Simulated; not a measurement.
# V_C-V_C (+1) in a 128-atom cell of C (Fd-3m), part 2 of 2

One charge state (+1) of a complex in C (Fd-3m), run in a cell of 128 host atoms with 2 C taken out.

Plane-wave PAW DFT, PBEsol; relaxation and single points of a defect supercell at fixed charge in a uniform background.

So far: Set-up; Geometry, PBEsol.

**3. Single point**

Level of this step: plane-wave PAW DFT, PBEsol; single point of a charged defect supercell on the structure relaxed with PBEsol; PAW set soft_1.

The relaxed structure is kept and the sampling changed to a 2×2×2 shifted mesh. This run also reports how far each state near the gap is spread, and the spin density at the nuclei.

The sampling is now a 2×2×2 shifted mesh.

Contents of qp1_M1.point/input.yaml:

```yaml
crystal:
  checkpoint: "../qp1_M1.relax.run"
  host: checkpoint
total_charge: 1
basis:
  ecutwfc: 420
  xc_grid: 2
hamiltonian:
  xc: pbesol
  pseudopotentials: { kind: paw, paw: { folder: soft_1 }, xc_functional: pbe }
kpoints:
  mp_grid: { grid: [2, 2, 2], shift: [0.5, 0.5, 0.5] }
magnetization:
  spin_polarized: true
  initial_magnetization: 1
  spin_locking: { lock_magnetization: hard }
scf:
  occupations: { method: fermi_dirac, width: 0.01 }
  max_iter: 60
output:
  forces: true
  eigenvalues: true
  charged_corrections:
    epsilon: 5.87
    static_epsilon: 5.87
    defect_position: [0.40625, 0.53125, 0.53125]
  eigenstates: { localisation: true }
  populations: true
  efg: {}
  band_densities: [{ bands: [v1, v1] }, { bands: [c1, c1] }]
  write_density: true
  write_potential: true
  volumetric_format: npy
  elf: true
checkpoint:
  read: "../qp1_M1.relax.run"
  write: "../qp1_M1.point.run"
  compress: false
  write_wavefunctions: false
  write_every: 100000
```

The run is started by

```console
> dft run input.yaml --threads 4 --pin off --max-ram 15073MiB --backend cpu --events-out ev --progress --plain --runs-dir out
```

Numbers of over 12 decimals in the logs are rounded to 6 here.

Log:

```text
[...]
crystal.checkpoint: the structure is that of <dir>, a `relax` run, at its step 6: its result, under pbesol at a charge of 1 e; 126 atoms read, 0 with a starting moment; crystal.structure_sha256 for this input is
[...]
Crystal: 126 atoms, lattice volume = 718.100 Å³
Basis set: ecut = 420 eV, 14163 PW (Γ), exchange–correlation on 144×144×144 points (8 copies of the dense FFT grid, shifted against one another)
Bands: 378, of which v1, the nominal top of the filled ones, is band 252 counted from 1 (251 counted from 0)
Symmetry: 1 space group operations
[...]
k-points: 4 of 8 (time reversal used)
[...]
Starting moments: Σ|m| = 1 μB on 126 of 126 sites; this step starts from the density that it was given
[...]
SCF iter  11: F=-31085.097482 eV  HF=-31085.097482 eV  |F-HF|=2.33e-10  |Δ(HF+E_count)|=   4.02e-9  Δρ=3.15e-7 (↑3.15e-7 ↓2.58e-7)  dr2=1.84e-9  dr2_m=1.85e-10  M=1.000 μB ∫|m|=1.113 μB  ethr=3.10e-12  ⟨swp⟩=7.0  Hψ=13214  notcnv=0
SCF 1 converged in 11 iterations: F = -31085.097482 eV  dr2 = 1.84e-9
[...]
SCF converged after 11 iterations
Stability checked in part: among states of this total moment the steps that led to this state did not find it unstable. No probe was made; neither looks for a lower state of another moment (fixed_total_moment; see scf.lower_state_search)
Magnetization: 1.0000 μB (252.0000 up, 251.0000 down)
Absolute magnetization: 1.1153 μB (∫|ρ↑−ρ↓|, with the PAW one-centre terms)
[...]
Per-site moments (μB) at R_I (Å): [(0.000100963, 0.634270), (9.556028732987457e-5, 0.634163), (0.000396775, 0.634256), [... 123 left out ...]
Free energy (F): -31085.097482 eV
[...]
Internal energy: -31085.096835 eV  (E = F + TS)
E sigma→0 (E₀):  -31085.097159 eV
Entropy (-TS):   -0.000647 eV (-0.005 meV/atom)
Fermi energy:    13.996990 (↑ 13.996993, ↓ 13.504269) eV
[...]
--- Forces (eV/Å), atoms counted from 1 ---
  atom   1  C      0.02428909     0.03841883     0.03929011
  atom   2  C     -0.03034033    -0.02785535    -0.02845320
  [... 45 atoms left out ...]
  atom  48  C      0.09456970     0.17560738    -0.13528405
  [... 4 atoms left out ...]
  atom  53  C      0.22346882     0.06440757     0.04488679
  atom  54  C     -0.15642439    -0.10779015    -0.02622594
  [... 4 atoms left out ...]
  atom  59  C      0.08687210    -0.13239705     0.16989586
  atom  60  C     -0.14201211    -0.01857818    -0.09263908
  [... 16 atoms left out ...]
  atom  77  C      0.13569217     0.03183010     0.07881445
  atom  78  C     -0.09478234     0.12875530    -0.16982795
  [... 4 atoms left out ...]
  atom  83  C      0.15980969     0.09543354     0.04102674
  atom  84  C     -0.23006487    -0.06663579    -0.04279040
  [... 4 atoms left out ...]
  atom  89  C     -0.09211964    -0.16606918     0.12322820
  [... 37 atoms left out ...]
  max |Σ_I F_I| component: 9.16e-6 eV/Å
--- PAW observables at the nuclei: V_zz in 10²¹ V/m², potentials from the cell's mean, atoms counted from 1 ---
  [... 94 lines on atoms farther from the defect left out ...]
  atom  48  C  V_zz =    +0.660444   η = 0.2504   by run symmetry: allowed
            electrostatic potential = -418.693410 V   contact ρ = 860.094974 e/Å³   contact ρ_s (e/Å³): all electrons +0.009085, valence +0.007705
  [... 8 lines on atoms farther from the defect left out ...]
  atom  53  C  V_zz =    +2.198016   η = 0.0641   by run symmetry: allowed
[...]
atom  54  C  V_zz =    +2.728211   η = 0.0929   by run symmetry: allowed
[...]
atom  59  C  V_zz =    +0.657483   η = 0.2552   by run symmetry: allowed
[...]
atom  60  C  V_zz =    +2.725596   η = 0.0947   by run symmetry: allowed
[...]
atom  77  C  V_zz =    +2.719920   η = 0.0959   by run symmetry: allowed
[...]
atom  78  C  V_zz =    +0.658909   η = 0.2606   by run symmetry: allowed
[...]
atom  83  C  V_zz =    +2.724606   η = 0.0947   by run symmetry: allowed
[...]
atom  84  C  V_zz =    +2.192745   η = 0.0633   by run symmetry: allowed
[...]
atom  89  C  V_zz =    +0.656222   η = 0.2584   by run symmetry: allowed
[...]
--- Charged-cell corrections in eV (Makov–Payne, q = +1.000 e, ε = 5.870) ---
[...]
E_corr1          = +0.395605  (monopole, q²α_M/2εL)
[...]
--- Band table (eV; the first three rows and the last of 8) ---
[...]
[... further k-points left out ...]
--- Löwdin populations: 126 sites ---
  site symbol       q [e]    m [muB]
     0      C      3.9812     0.0002
     1      C      3.9812     0.0002
  [... 45 atoms left out ...]
    47      C      3.9713    -0.0015
  [... 4 atoms left out ...]
    52      C      3.9931     0.2713
    53      C      3.9825     0.0784
  [... 4 atoms left out ...]
    58      C      3.9713    -0.0013
    59      C      3.9829     0.0742
  [... 16 atoms left out ...]
    76      C      3.9833     0.0735
    77      C      3.9713    -0.0012
  [... 4 atoms left out ...]
    82      C      3.9827     0.0784
    83      C      3.9929     0.2743
  [... 4 atoms left out ...]
    88      C      3.9713    -0.0015
  [... 37 atoms left out ...]
  spilling = 0.003479 (of n_electrons = 503.000000)
--- Band densities, each state counted as filled ---
  window                                       electrons  max residual (eV)  cut levels
  bands: [v1, v1]                    1.000000 + 1.000000             1.9e-4           0
  bands: [c1, c1]                    1.000000 + 1.000000             1.5e-4           0
```

Wall time 4.4 min (4 threads of Arm Neoverse V2, shared host); peak memory 5.4 GiB.

The column dr2 measures how far the density is from self-consistency, as an energy; F and HF (Harris–Foulkes) agree once it is small.

Under PBEsol at a 2×2×2 shifted mesh the largest force component on this structure is 0.23 eV/Å, so it isn't at rest in these settings.

States next to the filling edge at the first k-point, on the run's own zero (eigenstates.tsv). The participation number counts the atoms that a state is spread over, of 126; bands count from 0.

| spin | band | energy (eV) | occupation | participation | largest share on | share |
| --- | --- | --- | --- | --- | --- | --- |
| down | 245 | 11.840 | 1.00 | 110.1 | C2 | 0.02 |
| down | 246 | 11.857 | 1.00 | 83.3 | C60 | 0.03 |
| down | 247 | 12.191 | 1.00 | 76.8 | C53 | 0.05 |
| down | 248 | 12.325 | 1.00 | 45.4 | C60 | 0.06 |
| down | 249 | 12.695 | 1.00 | 107.6 | C54 | 0.01 |
| down | 250 | 12.899 | 1.00 | 121.9 | C53 | 0.02 |
| down | 251 | 14.334 | 0.00 | 9.9 | C53 | 0.21 |
| down | 252 | 14.341 | 0.00 | 11.9 | C60 | 0.16 |
| down | 253 | 15.007 | 0.00 | 10.0 | C84 | 0.21 |
| down | 254 | 15.198 | 0.00 | 11.1 | C77 | 0.15 |
| down | 255 | 17.832 | 0.00 | 102.3 | C43 | 0.01 |
| up | 246 | 11.829 | 1.00 | 109.8 | C95 | 0.02 |
| up | 247 | 12.066 | 1.00 | 57.1 | C53 | 0.06 |
| up | 248 | 12.264 | 1.00 | 91.2 | C54 | 0.03 |
| up | 249 | 12.676 | 1.00 | 106.1 | C54 | 0.02 |
| up | 250 | 12.873 | 1.00 | 120.3 | C53 | 0.02 |
| up | 251 | 13.874 | 1.00 | 11.4 | C84 | 0.20 |
| up | 252 | 14.172 | 0.00 | 11.9 | C60 | 0.14 |
| up | 253 | 14.551 | 0.00 | 11.5 | C53 | 0.19 |
| up | 254 | 15.025 | 0.00 | 11.4 | C77 | 0.15 |
| up | 255 | 17.825 | 0.00 | 102.8 | C43 | 0.01 |
| up | 256 | 17.859 | 0.00 | 120.1 | C43 | 0.01 |

Under PBEsol at the first k-point of a 2×2×2 shifted mesh, the highest filled state is spin up, spread over 11 of 126 atoms, and the lowest empty one, 0.30 eV above it, is spin up, spread over 12 of 126 atoms.

Valence electrons by atom (Löwdin), nearest atoms first, with the excess over far atoms of the same element, which can also hold differences between inequivalent host sites (the log counts sites from 0):

| atom | distance from the centre (Å) | electrons | excess |
| --- | --- | --- | --- |
| C60 | 2.02 | 3.983 | 0.003 |
| C54 | 2.03 | 3.982 | 0.002 |
| C83 | 2.03 | 3.983 | 0.003 |
| C77 | 2.03 | 3.983 | 0.003 |
| C53 | 2.05 | 3.993 | 0.013 |
| C84 | 2.05 | 3.993 | 0.013 |
| C59 | 2.57 | 3.971 | -0.009 |
| C89 | 2.57 | 3.971 | -0.009 |

The largest moments in the atoms' spheres: C84 0.12, C53 0.11, C54 0.04, C83 0.04, C60 0.03, C77 0.03 μB.

Isotropic hyperfine couplings from the contact spin densities (Fermi contact term with core polarisation, no dipolar part), the largest:

```csv
atom,isotope,distance from the centre (Å),contact spin density (e/Å³),A (MHz)
C84,13C,2.05,0.508,84.6
C53,13C,2.05,0.504,84.0
C83,13C,2.03,0.232,38.6
C54,13C,2.03,0.231,38.4
C77,13C,2.03,0.225,37.5
C60,13C,2.02,0.225,37.4
C116,13C,4.43,0.0897,14.9
C21,13C,4.43,0.0891,14.8
C86,13C,4.06,0.0778,13.0
C92,13C,4.06,0.0777,12.9
```

Spin density in the ac plane at fractional y = 0.531, through the centre, with atoms of C within 0.45 Å of it.

Ten even steps from '0' (-0.01 e/Å³) to '9' (0.24 e/Å³), each cell a mean:
```
0000000000000000000000000000
0000000000000000000000000000
0000000000000000000000000000
0000000000000000000000000000
0000000000000001000000000000
0000001000000000000000000000
0000002310000000000000000000
0000001221000000000000000000
0000000000000110110000000000
0000011000000146311000000000
0000025310000139920000100000
1000016941000013530000000000
0000012652000000110000000000
0000011011000000000000000000
0000000000000012100000000000
0000000000000013310000000000
0000000000000000100000000000
0000000100000000000000000000
0000000000000000000000000000
0000000000000000000000000000
0000000000000000000000000000
0000000000000000000000000000
0000000000000000000000000000
0000000000000000000000000000
```
Columns run along a (10.1 Å), rows up along c (10.1 Å). Atoms in or near the plane, at fractional coordinates: C at (0.00, 0.00), C at (0.06, 0.06), C at (0.00, 0.25), C at (0.06, 0.31), C at (0.00, 0.50), C at (0.06, 0.56), C at (0.00, 0.75), C at (0.06, 0.81), C at (0.25, 0.00), C at (0.31, 0.06), C at (0.25, 0.25), C at (0.31, 0.31), C at (0.25, 0.50), C at (0.24, 0.76) and more.

ELF in the ac plane at fractional y = 0.531, through the centre, with atoms of C within 0.45 Å of it. It is the smooth field of the valence electrons, not physical close to the nuclei.

Values, 13 rows by 16 columns, each cell a mean:
```
0.64 0.55 0.33 0.54 0.64 0.56 0.33 0.54 0.65 0.56 0.33 0.55 0.64 0.56 0.34 0.55
0.75 0.61 0.33 0.42 0.75 0.62 0.28 0.39 0.75 0.62 0.29 0.38 0.74 0.62 0.29 0.38
0.80 0.50 0.84 0.61 0.80 0.49 0.84 0.65 0.79 0.50 0.84 0.65 0.79 0.50 0.84 0.64
0.58 0.62 0.54 0.59 0.61 0.67 0.54 0.54 0.58 0.60 0.50 0.54 0.58 0.61 0.51 0.54
0.83 0.64 0.20 0.30 0.60 0.48 0.10 0.45 0.85 0.66 0.22 0.39 0.82 0.64 0.18 0.39
0.74 0.43 0.77 0.63 0.52 0.26 0.06 0.29 0.69 0.47 0.78 0.62 0.72 0.44 0.76 0.62
0.60 0.65 0.71 0.55 0.63 0.49 0.07 0.17 0.43 0.56 0.71 0.54 0.59 0.66 0.68 0.54
0.84 0.59 0.17 0.49 0.85 0.66 0.13 0.34 0.65 0.44 0.16 0.46 0.84 0.60 0.15 0.45
0.69 0.45 0.62 0.53 0.69 0.43 0.64 0.58 0.73 0.48 0.67 0.54 0.68 0.46 0.62 0.54
0.69 0.68 0.80 0.57 0.69 0.67 0.79 0.57 0.69 0.65 0.81 0.58 0.69 0.68 0.80 0.56
0.77 0.55 0.20 0.52 0.77 0.56 0.19 0.51 0.76 0.57 0.24 0.52 0.76 0.55 0.20 0.52
0.69 0.53 0.46 0.45 0.69 0.53 0.45 0.45 0.68 0.53 0.45 0.43 0.68 0.54 0.46 0.45
0.80 0.61 0.85 0.61 0.79 0.60 0.86 0.62 0.78 0.60 0.86 0.62 0.79 0.61 0.85 0.61
```
Columns run along a (10.1 Å), rows up along c (10.1 Å). Atoms in or near the plane, at fractional coordinates: C at (0.00, 0.00), C at (0.06, 0.06), C at (0.00, 0.25), C at (0.06, 0.31), C at (0.00, 0.50), C at (0.06, 0.56), C at (0.00, 0.75), C at (0.06, 0.81), C at (0.25, 0.00), C at (0.31, 0.06), C at (0.25, 0.25), C at (0.31, 0.31), C at (0.25, 0.50), C at (0.24, 0.76) and more.

Valence density in the ac plane at fractional y = 0.531, through the centre, with atoms of C within 0.45 Å of it. It is the smooth field of the valence electrons, not physical close to the nuclei.

Ten even steps from '_' (0.0 e/Å³) to '@' (1.8 e/Å³), each cell a mean:
```
@@##--::::++%%@@##--::::++%%@@##--::::++%%@@##--::::++%%
%%##--..__..==%%##--..__..==%%##--..__..==%%##--..__..==
**%%++::....::**%%++::__..::**%%**::....::**%%**::....::
**%%%%**==----**@@%%**--::--**@@%%**--::--**@@%%**--::--
##@@@@@@%%####%%@@@@@@##****##%%@@@@##****##@@@@@@##****
@@%%****##@@@@@@%%****##@@@@@@##****##%%@@@@%%****##%%@@
@@##==::::==####**--::--++%%@@##--::--++%%@@##--::--++%%
%%##--..__..::----..____..==%%%%==..__..==%%##--..__..==
**%%**::______....________::**@@##--....::**@@**::....::
**@@@@**--....____________..--%%@@##==::--++@@%%**--::--
##%%@@@@%%**==::____________..==##@@%%##**##%%@@@@##****
@@##**##%%@@%%++::____________..--++##@@@@@@##****##@@@@
@@##--::--**%%%%++..____________....::++%%@@##--::--++%%
%%##--....::++@@##--________....______..==%%##--..__..==
**%%**::....--##@@**::____..::--::..__..::**%%++::....::
**@@%%**--::--**@@@@**--::--++####++--::--**@@%%**--::--
##@@@@@@##****##%%@@@@##****##@@@@@@%%****##@@@@@@##****
@@%%****##@@@@@@##****##%%@@@@@@####%%@@@@@@%%****##@@@@
@@##==::::++%%@@##--::::++%%@@##==----++%%@@##--::::++%%
%%##--..__..==%%##--..__..==####--....::==####--..__..==
**%%**::....::**%%**::....::**%%++::....::**%%++::....::
**@@%%**--::--**@@%%**--::--**%%%%**--::--**@@%%**--::--
##@@@@@@##****##@@@@@@##****##@@@@@@##****##@@@@@@##****
@@%%****##@@@@@@%%****##@@@@@@%%****##@@@@@@%%****##@@@@
```
Columns run along a (10.1 Å), rows up along c (10.1 Å). Atoms in or near the plane, at fractional coordinates: C at (0.00, 0.00), C at (0.06, 0.06), C at (0.00, 0.25), C at (0.06, 0.31), C at (0.00, 0.50), C at (0.06, 0.56), C at (0.00, 0.75), C at (0.06, 0.81), C at (0.25, 0.00), C at (0.31, 0.06), C at (0.25, 0.25), C at (0.31, 0.31), C at (0.25, 0.50), C at (0.24, 0.76) and more.

From the caveats of place-levels on the PBEsol run of this state at a 2×2×2 shifted mesh, each cut to its opening words:

- charge +1 (1 μB): it parts from the run at its places by a charge that spreads by about 1.6 Å along one vector (1.4 Å or more is wide), by its potential at epsilon 5.87, taken [...]

**4. What came out**

```json
{"charge": "+1", "total moment": "1.00 μB, locked in the input", "energy gained in the first finished relaxation of this state as set up": "7.97 eV, from the randomly displaced start", "largest displacement from the ideal sites": "0.12 Å", "atoms nearest to the centre": "C 2.02, C 2.03, C 2.03, C 2.03, C 2.05, C 2.05 Å", "correction by place-levels, image charge and alignment (PBEsol)": "-0.04 eV", "highest filled state at the first k-point": "spin up, spread over 11 of 126 atoms", "lowest empty state at the first k-point": "0.30 eV above it, spin up, spread over 12 of 126 atoms"}
```

What this shows: At charge +1 the cell relaxes by 7.97 eV from its start (a figure that depends in part on that start) in its first finished relaxation; after the last one (PBEsol) atoms stand up to 0.12 Å from the ideal sites; at the first k-point the highest filled state is spread over 11 of 126 atoms and the lowest empty one lies 0.30 eV above it. place-levels (PBEsol) holds charge +1 at 1 μB, and puts (+2/+1) at 0.00 eV (with band filling) and (+1/0) at 0.68 eV above the valence top, with a gap of 4.02 eV. The energy fell by 7.971 eV from the randomly displaced start; against the sites as typed, C84 ends farthest off, by 0.12 Å, once the mean shift is taken out. Against a neutral run at the same places, place-levels reads the difference in charge as wide (1.56 Å where it is widest against the cell, wide from 1.42 Å); the carrier so read can be that of either run. What this leaves open: PBEsol makes the gap too small and tends to spread out bound carriers; force components of up to 0.23 eV/Å remain in a run at the final settings.

[Logs are printed without paths, hosts, clocks, repeated set-up lines and the standing remarks that a program may print on its own settings, such as how far it seeks lower states.]

[Hosts, paths, dates, database ids (printed as entryN), source tags and the programs' standing remarks are cut or masked in the printed files.]

[A defect's name tells the site on which it was built; relaxed atoms can leave that site.]

[For some hosts the program warned that the k-mesh of the response run may be too coarse for force constants and the static dielectric constant; such warnings are not shown here.]
